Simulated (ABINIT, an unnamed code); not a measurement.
An input for ABINIT 10.8.3 (AlHO2 (Pnnm)):

```
acell 3*1.0 Angstrom
rprim 
  4.186247000000 0.000000000000 0.000000000000
  0.000000000000 4.734166000000 0.000000000000
  0.000000000000 0.000000000000 2.862746000000
ntypat 3
znucl 13 1 8
natom 8
typat 1 1 2 2 3 3 3 3
xred 
  0.500000000000 0.500000000000 0.500000000000
  0.000000000000 -0.000000000000 0.000000000000
  0.500000000000 -0.000000000000 0.500000000000
  0.000000000000 0.500000000000 0.000000000000
  0.739083000000 0.145168000000 0.500000000000
  0.260917000000 0.854832000000 0.500000000000
  0.760917000000 0.645168000000 0.000000000000
  0.239083000000 0.354832000000 0.000000000000
pp_dirpath "pseudos"
pseudos "Al.upf, H.upf, O.upf"
ecut 36
ngkpt 4 4 4
nshiftk 1
shiftk 0 0 0
kptopt 1
chksymbreak 0
istwfk *1
occopt 1
irdwfk 1
optdriver 3
nband 53
ecuteps 4.2
inclvkb 2
awtr 1
symchi 1
indata_prefix "in"
outdata_prefix "out"
tmpdata_prefix "tmp"
```

```sh
OMP_NUM_THREADS=1 mpirun -n 4 abinit run.abi > log
```

How long will it take on 4 MPI ranks of Arm Neoverse V2, shared host, and how much memory?

It took 62 s; on shared hardware allow 31 s to 2.1 min. Peak host memory was 1.5 GiB.

[Paths, hosts, dates, memory and timing lines, banners, echoed tables and standing remarks are left out of the program output.]

[Logs are printed without paths, hosts, clocks, repeated set-up lines and the standing remarks that a program may print on its own settings, such as how far it seeks lower states.]

[Runs of the session that timed out or met a known fault of the program may be left out.]

[Hosts, paths, dates, database ids (printed as entryN), source tags and the programs' standing remarks are cut or masked in the printed files.]

[G0W0 gaps are taken among the corrected bands and points alone; a level outside them can change the order at an edge.]

[Where the unnamed code stands beside ABINIT at settings called matched, ABINIT's density can come from a denser mesh and the files from another edition; pairs whose starting gaps differed by over 0.03 eV were left out, so agreement reads better than it is.]
